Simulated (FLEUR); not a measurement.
# Calculated records

## MnCO3 (Rhodochrosite): parallel and opposed starts

The structure is trigonal, space group R-3c (No. 167). The conventional cell has a = 4.773 Å, b = 4.773 Å, c = 15.642 Å, α = 90.00°, β = 90.00°, γ = 120.00°. Nearest to Mn lie 6 O at 2.19 Å. Nearest to C lie 3 O at 1.29 Å. Nearest to O lie 1 C at 1.29 Å and 2 Mn at 2.19 Å. Farther neighbours and most contacts between anions are not listed.

```
Mn C O
1.0
     2.38650    1.37785    5.21400
    -2.38650    1.37785    5.21400
     0.00000   -2.75569    5.21400
Mn C O
2 2 6
Direct
  0.00000 0.00000 0.00000
  0.50000 0.50000 0.50000
  0.25000 0.25000 0.25000
  0.75000 0.75000 0.75000
  0.51950 0.98050 0.25000
  0.25000 0.51950 0.98050
  0.98050 0.25000 0.51950
  0.48050 0.01950 0.75000
  0.75000 0.48050 0.01950
  0.01950 0.75000 0.48050
```

```
method                                                                   : PBE with U = 4 eV on Mn d; all-electron FLAPW, Dirac cores, scalar-relativistic bands
program                                                                  : FLEUR MaX-R8.1
settings of one run                                                      : kmax 4.4 1/bohr, gmax 13.2 1/bohr, muffin tin radii Mn: 2.8, C: 1.19, O: 1.19 bohr, lmax Mn: [10, 8], C: [6, 4], O: [6, 4], hist occupations, smearing width 0.05 eV, mixer Anderson, mixing 0.05, max iterations 120, stop 0.0001 me/bohr³, collinear spin, 6×6×6 k-mesh, double counting FLL, mesh matched on, starting moments 4.5 -4.5 0 0 0 0 0 0 0 0 μB
cost                                                                     : 3 runs, 4.9 min in all on 4 MPI ranks of Intel Xeon 6975P-C (Granite Rapids), shared host (the runs of this entry)
notes                                                                    : This is the lowest of 3 finished starts, no proof of the ground state.
lowest state found                                                       : antiferromagnetic (initial antiferro +-)
largest site spin moment                                                 : 4.76 μB
next finished state                                                      : ferromagnetic, 11.2 meV a seeded atom higher
spinless run over the lowest (under a U no clean measure of the moments) : 4703 meV a seeded atom
```

The lowest state found is antiferromagnetic, reached from the start antiferro +-, with moments up to 4.76 μB. The next finished state costs 11 meV a seeded atom.

[Logs and program files are shortened in this print: banners, set-up blocks, solver, clock and traceback lines can be left out without a mark of their own.]

[Logs are printed without paths, hosts, clocks, repeated set-up lines and the standing remarks that a program may print on its own settings, such as how far it seeks lower states.]

[Hosts, paths, dates, database ids (printed as entryN), source tags and the programs' standing remarks are cut or masked in the printed files.]

[Where a cell is said to come from a database of computed structures, the database is the Materials Project.]
